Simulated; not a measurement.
# CsBr (Pm-3m): V_Cs, q = 0

How does the lattice of CsBr (Pm-3m) respond to V_Cs at charge 0, and which states lie at the filling edge? The model is a cell of 54 host atoms with 1 Cs taken out.

Calculated with an electronic-structure code; plane-wave PAW DFT, PBEsol; relaxation and single points of a defect supercell.

This is a report of a sequence of runs, with most program output left out.

## (1) Starting point

The cell holds 53 atoms: 26 Cs and 27 Br. Cell: a = 12.728 Å, b = 12.728 Å, c = 12.728 Å, α = 90.0°, β = 90.0°, γ = 90.0°. It derives from CsBr (space group Pm-3m). Nearest the centre at fractional (0.667, 0.667, 0.667): Br28 at 3.67 Å, Br30 at 3.67 Å, Br46 at 3.67 Å, Br34 at 3.67 Å, Br36 at 3.67 Å, Br48 at 3.67 Å, Br52 at 3.67 Å, Br53 at 3.67 Å.

Screening for the image-charge correction: ε∞ = 2.98, ε0 = 12.13, from a response run on this crystal (DFPT, PBEsol) at that run's own cell.

The cell's shortest repeat is 12.7 Å.

The total moment is held at 1 μB.

## (2) Relaxation, PBEsol

Random displacements of about 0.05 Å break the site symmetry at the start, so that the relaxation can reach a distorted minimum if there is one. Forces are taken at one point at (¼, ¼, ¼). The electron count is odd, so at least one spin is unpaired; this run locks the moment at 1 μB.

Input file q0_M1.relax/input.yaml:

```yaml
crystal:
  lattice:
    - [12.72793179, 0.0, 0.0]
    - [0.0, 12.72793179, 0.0]
    - [0.0, 0.0, 12.72793179]
  atoms:
    - { symbol: Cs, position: [0.0, 0.0, 0.0] }
    - { symbol: Br, position: [0.16666667, 0.16666667, 0.16666667] }
    - { symbol: Cs, position: [0.0, 0.0, 0.33333333] }
    - { symbol: Br, position: [0.16666667, 0.16666667, 0.5] }
    - { symbol: Cs, position: [0.0, 0.0, 0.66666667] }
    - { symbol: Br, position: [0.16666667, 0.16666667, 0.83333333] }
    - { symbol: Cs, position: [0.0, 0.33333333, 0.0] }
    - { symbol: Br, position: [0.16666667, 0.5, 0.16666667] }
    - { symbol: Cs, position: [0.0, 0.33333333, 0.33333333] }
    - { symbol: Br, position: [0.16666667, 0.5, 0.5] }
    - { symbol: Cs, position: [0.0, 0.33333333, 0.66666667] }
    - { symbol: Br, position: [0.16666667, 0.5, 0.83333333] }
    - { symbol: Cs, position: [0.0, 0.66666667, 0.0] }
    - { symbol: Br, position: [0.16666667, 0.83333333, 0.16666667] }
    - { symbol: Cs, position: [0.0, 0.66666667, 0.33333333] }
    - { symbol: Br, position: [0.16666667, 0.83333333, 0.5] }
    - { symbol: Cs, position: [0.0, 0.66666667, 0.66666667] }
    - { symbol: Br, position: [0.16666667, 0.83333333, 0.83333333] }
    - { symbol: Cs, position: [0.33333333, 0.0, 0.0] }
    - { symbol: Br, position: [0.5, 0.16666667, 0.16666667] }
    - { symbol: Cs, position: [0.33333333, 0.0, 0.33333333] }
    - { symbol: Br, position: [0.5, 0.16666667, 0.5] }
    - { symbol: Cs, position: [0.33333333, 0.0, 0.66666667] }
    - { symbol: Br, position: [0.5, 0.16666667, 0.83333333] }
    - { symbol: Cs, position: [0.33333333, 0.33333333, 0.0] }
    - { symbol: Br, position: [0.5, 0.5, 0.16666667] }
    - { symbol: Cs, position: [0.33333333, 0.33333333, 0.33333333] }
    - { symbol: Br, position: [0.5, 0.5, 0.5] }
    - { symbol: Cs, position: [0.33333333, 0.33333333, 0.66666667] }
    - { symbol: Br, position: [0.5, 0.5, 0.83333333] }
    - { symbol: Cs, position: [0.33333333, 0.66666667, 0.0] }
    - { symbol: Br, position: [0.5, 0.83333333, 0.16666667] }
    - { symbol: Cs, position: [0.33333333, 0.66666667, 0.33333333] }
    - { symbol: Br, position: [0.5, 0.83333333, 0.5] }
    - { symbol: Cs, position: [0.33333333, 0.66666667, 0.66666667] }
    - { symbol: Br, position: [0.5, 0.83333333, 0.83333333] }
    - { symbol: Cs, position: [0.66666667, 0.0, 0.0] }
    - { symbol: Br, position: [0.83333333, 0.16666667, 0.16666667] }
    - { symbol: Cs, position: [0.66666667, 0.0, 0.33333333] }
    - { symbol: Br, position: [0.83333333, 0.16666667, 0.5] }
    - { symbol: Cs, position: [0.66666667, 0.0, 0.66666667] }
    - { symbol: Br, position: [0.83333333, 0.16666667, 0.83333333] }
    - { symbol: Cs, position: [0.66666667, 0.33333333, 0.0] }
    - { symbol: Br, position: [0.83333333, 0.5, 0.16666667] }
    - { symbol: Cs, position: [0.66666667, 0.33333333, 0.33333333] }
    - { symbol: Br, position: [0.83333333, 0.5, 0.5] }
    - { symbol: Cs, position: [0.66666667, 0.33333333, 0.66666667] }
    - { symbol: Br, position: [0.83333333, 0.5, 0.83333333] }
    - { symbol: Cs, position: [0.66666667, 0.66666667, 0.0] }
    - { symbol: Br, position: [0.83333333, 0.83333333, 0.16666667] }
    - { symbol: Cs, position: [0.66666667, 0.66666667, 0.33333333] }
    - { symbol: Br, position: [0.83333333, 0.83333333, 0.5] }
    - { symbol: Br, position: [0.83333333, 0.83333333, 0.83333333] }
  host:
    repeats: [3, 3, 3]
    atoms:
      - { symbol: Cs, position: [0.0, 0.0, 0.0] }
      - { symbol: Br, position: [0.5, 0.5, 0.5] }
basis:
  ecutwfc: 420
  xc_grid: 2
hamiltonian:
  xc: pbesol
  pseudopotentials: { kind: paw, paw: { folder: soft_1 }, xc_functional: pbe }
kpoints:
  mp_grid: { grid: [1, 1, 1], shift: [0.25, 0.25, 0.25] }
magnetization:
  spin_polarized: true
  initial_magnetization: 1
  spin_locking: { lock_magnetization: hard }
scf:
  occupations: { method: fixed }
  max_iter: 100
output:
  forces: true
  charged_corrections:
    epsilon: 2.98
    static_epsilon: 12.13
    defect_position: [0.666667, 0.666667, 0.666667]
relax:
  f_tol: 0.02
  max_steps: 80
  random_displacement: { amplitude: 0.05, seed: 3958 }
checkpoint:
  write: "../q0_M1.relax.run"
  compress: false
  write_wavefunctions: true
  write_every: 100000
```

Launch:

```sh
$ dft run input.yaml --threads 4 --pin off --max-ram 15073MiB --backend cpu --events-out ev --progress --plain --runs-dir out
```

It took 7.5 min on 4 threads of Arm Neoverse V1, shared host; peak memory 4.7 GiB.

The run stopped without converging, so none of its numbers is a property of the system.

The program's message: “Error: did not converge after 100 iterations: dr2 = 9.35e-2 (threshold 1.14e-6), under the density mixer `msr1`, which `scf.mixing.algorithm: auto` chose by the deck's other keys (type `scf.mixing.alg …”

## (3) Relaxing the atoms

Each atom starts 0.05 Å or so off its site in a random direction: a symmetric start keeps its symmetry, and would miss off-centre moves and Jahn–Teller distortions. Forces are taken at one point at (¼, ¼, ¼). The electron count is odd, so at least one spin is unpaired; this run locks the moment at 1 μB.

Run again with a Fermi–Dirac width of 0.01 eV in place of fixed occupations.

q0_M1.relax_smeared/input.yaml, as its differences from q0_M1.relax/input.yaml of step 2:

```diff
@@ -77,3 +77,3 @@
 scf:
-  occupations: { method: fixed }
+  occupations: { method: fermi_dirac, width: 0.01 }
   max_iter: 100
@@ -90,3 +90,3 @@
 checkpoint:
-  write: "../q0_M1.relax.run"
+  write: "../q0_M1.relax_smeared.run"
   compress: false
```

Elapsed: 5.3 min, on 4 threads; peak memory 5.3 GiB; 21 min of CPU time.

Step by step:

```
step  energy less that of the first step (eV)  largest force component (eV/Å)
   1                                   0.0000                          0.2423
   2                                  -0.1706                          0.1459
   3                                  -0.2700                          0.0124
   4                                  -0.2700                          0.0123
```

The atoms that moved most (Å, from the sites as typed, ahead of the random displacement, the mean shift of all atoms taken out):

```
atom      dx      dy      dz  length
Cs35   0.191  -0.004   0.001   0.192
Cs47   0.001   0.182   0.003   0.182
Cs49   0.001  -0.001  -0.179   0.179
Cs41  -0.004  -0.179   0.002   0.179
Cs17  -0.176   0.001   0.002   0.176
Cs51  -0.002   0.002   0.173   0.173
Br36  -0.075   0.074   0.076   0.130
Br48   0.076  -0.074   0.075   0.130
```

The largest force component ends at 0.0123 eV/Å, within the tolerance of 0.02 eV/Å. The energy fell by 0.27 eV, counted from the randomly displaced start.

The atoms nearest to the centre after the run:

```
atom  distance (Å)
Br46         3.794
Br28         3.796
Br48         3.799
Br53         3.799
Br52         3.803
Br30         3.803
Br34         3.808
Br36         3.811
```

## (4) Single point

Defect states can disperse in a cell of this size, so the energy is taken again at a 2×2×2 shifted mesh, on the relaxed structure. This run also reports how far each state near the gap is spread, and the spin density at the nuclei.

The sampling is now a 2×2×2 shifted mesh.

Input file q0_M1.point/input.yaml:

```yaml
crystal:
  checkpoint: "../q0_M1.relax_smeared.run"
  host: checkpoint
basis:
  ecutwfc: 420
  xc_grid: 2
hamiltonian:
  xc: pbesol
  pseudopotentials: { kind: paw, paw: { folder: soft_1 }, xc_functional: pbe }
kpoints:
  mp_grid: { grid: [2, 2, 2], shift: [0.5, 0.5, 0.5] }
magnetization:
  spin_polarized: true
  initial_magnetization: 1
  spin_locking: { lock_magnetization: hard }
scf:
  occupations: { method: fermi_dirac, width: 0.01 }
  max_iter: 100
output:
  forces: true
  eigenvalues: true
  charged_corrections:
    epsilon: 2.98
    static_epsilon: 12.13
    defect_position: [0.666667, 0.666667, 0.666667]
  eigenstates: { localisation: true }
  populations: true
  efg: {}
checkpoint:
  read: "../q0_M1.relax_smeared.run"
  write: "../q0_M1.point.run"
  compress: false
  write_wavefunctions: false
  write_every: 100000
```

Wall time 7.2 min (4 threads); peak memory 9.8 GiB; 26 min of CPU time.

Under PBEsol at a 2×2×2 shifted mesh the largest force component on this structure is 0.01 eV/Å.

States next to the filling edge at the first k-point, on the run's own zero (eigenstates.tsv). The participation number counts the atoms that a state is spread over, of 53; bands count from 0.

```
spin  band  energy (eV)  occupation  participation  largest share on  share
down   206        2.917        0.99           10.6              Br28   0.18
down   207        2.920        0.99           16.3              Br48   0.10
down   208        2.921        0.98           16.1              Br36   0.12
down   209        2.948        0.82           18.0              Br52   0.08
down   210        2.958        0.61           27.1              Br46   0.05
down   211        2.958        0.61           27.0              Br52   0.05
down   212        8.016        0.00           52.9               Cs1   0.02
down   213        8.162        0.00           43.5               Cs1   0.03
down   214        8.162        0.00           43.5               Cs1   0.03
down   215        8.458        0.00           39.3              Cs15   0.04
down   216        8.475        0.00           40.0              Cs43   0.05
  up   206        2.878        1.00           14.0              Br28   0.14
  up   207        2.886        1.00           18.4              Br24   0.08
  up   208        2.886        1.00           18.4              Br48   0.09
  up   209        2.907        1.00           20.7              Br36   0.07
  up   210        2.929        1.00           28.8              Br12   0.05
  up   211        2.929        1.00           28.8              Br44   0.05
  up   212        8.011        0.00           52.9               Cs1   0.02
  up   213        8.160        0.00           43.5               Cs1   0.03
  up   214        8.160        0.00           43.5               Cs1   0.03
  up   215        8.457        0.00           39.3              Cs15   0.04
  up   216        8.473        0.00           40.0              Cs43   0.05
```

Löwdin populations of the atoms near the centre, and their excess over far atoms of the same element, which can also hold differences between inequivalent host sites (the log counts sites from 0):

```
atom  distance from the centre (Å)  electrons  excess
Br46                          3.79      7.634  -0.015
Br28                          3.80      7.636  -0.013
Br48                          3.80      7.635  -0.013
Br53                          3.80      7.635  -0.013
Br52                          3.80      7.634  -0.015
Br30                          3.80      7.637  -0.012
Br34                          3.81      7.635  -0.013
Br36                          3.81      7.635  -0.013
```

The largest moments in the atoms' spheres: Br46 0.05, Br52 0.05, Br34 0.05, Br36 0.05, Br53 0.05, Br48 0.05 μB.

Contact couplings A = (2/3) μ0 ge μB gN μN ρs / (2S h), for each element's most abundant magnetic isotope:

```
atom  isotope  distance from the centre (Å)  contact spin density (e/Å³)  A (MHz)
Br46     79Br                          3.79                      -0.0241     -4.0
Br52     79Br                          3.80                      -0.0239     -4.0
Br34     79Br                          3.81                      -0.0232     -3.9
Br36     79Br                          3.81                      -0.0232     -3.9
Br48     79Br                          3.80                      -0.0230     -3.8
Br53     79Br                          3.80                      -0.0230     -3.8
Br28     79Br                          3.80                      -0.0228     -3.8
Br30     79Br                          3.80                      -0.0222     -3.7
Br40     79Br                          7.03                      -0.0158     -2.6
Br10     79Br                          7.03                      -0.0153     -2.6
```

From the caveats of place-levels on the PBEsol run of this state at a 2×2×2 shifted mesh, each cut to its opening words:

- charge 0 (1 μB): its alignment with the host at atomic sites is doubtful: the mean over the far sites moves by +0.0583 eV from their farther parts to their nearer, more than [...]

## (5) Outcome

```json
{
  "charge": "0",
  "total moment": "1.00 μB, locked in the input",
  "energy gained in the first finished relaxation of this state as set up": "0.27 eV, from the randomly displaced start",
  "largest displacement from the ideal sites": "0.19 Å",
  "atoms nearest to the centre": "Br 3.79, Br 3.80, Br 3.80, Br 3.80, Br 3.80, Br 3.80, Br 3.81, Br 3.81 Å",
  "states at the filling edge": "filled in part",
  "largest moment in an atom's sphere": "0.05 μB on Br46; 7 others come within a tenth of that"
}
```

At charge 0 the cell relaxes by 0.27 eV from its start (a figure that depends in part on that start) in its first finished relaxation; after the last one (PBEsol) atoms stand up to 0.19 Å from the ideal sites. place-levels (PBEsol) holds charge 0 at 1 μB, and puts (+1/0) at 0.00 eV (with band filling) and (0/−1) at 0.07 eV above the valence top, with a gap of 4.45 eV. The energy fell by 0.270 eV from the randomly displaced start; against the sites as typed, Cs35 ends farthest off, by 0.19 Å, once the mean shift is taken out. Under PBEsol at a 2×2×2 shifted mesh, some levels at the filling edge are filled in part, under a smearing of 0.01 eV. Under PBEsol the spin or a carrier reads as spread out; as far as it is, those hyperfine couplings shrink as the cell grows and aren't those of a centre alone. Fixed occupations did not converge here, and a width of 0.01 eV did. What this leaves open: PBEsol makes the gap too small and tends to spread out bound carriers; spin–orbit coupling, which can matter with heavy atoms, is left out.

[Logs are printed without paths, hosts, clocks, repeated set-up lines and the standing remarks that a program may print on its own settings, such as how far it seeks lower states.]

[Hosts, paths, dates, database ids (printed as entryN), source tags and the programs' standing remarks are cut or masked in the printed files.]

[A defect's name tells the site on which it was built; relaxed atoms can leave that site.]

[For some hosts the program warned that the k-mesh of the response run may be too coarse for force constants and the static dielectric constant; such warnings are not shown here.]
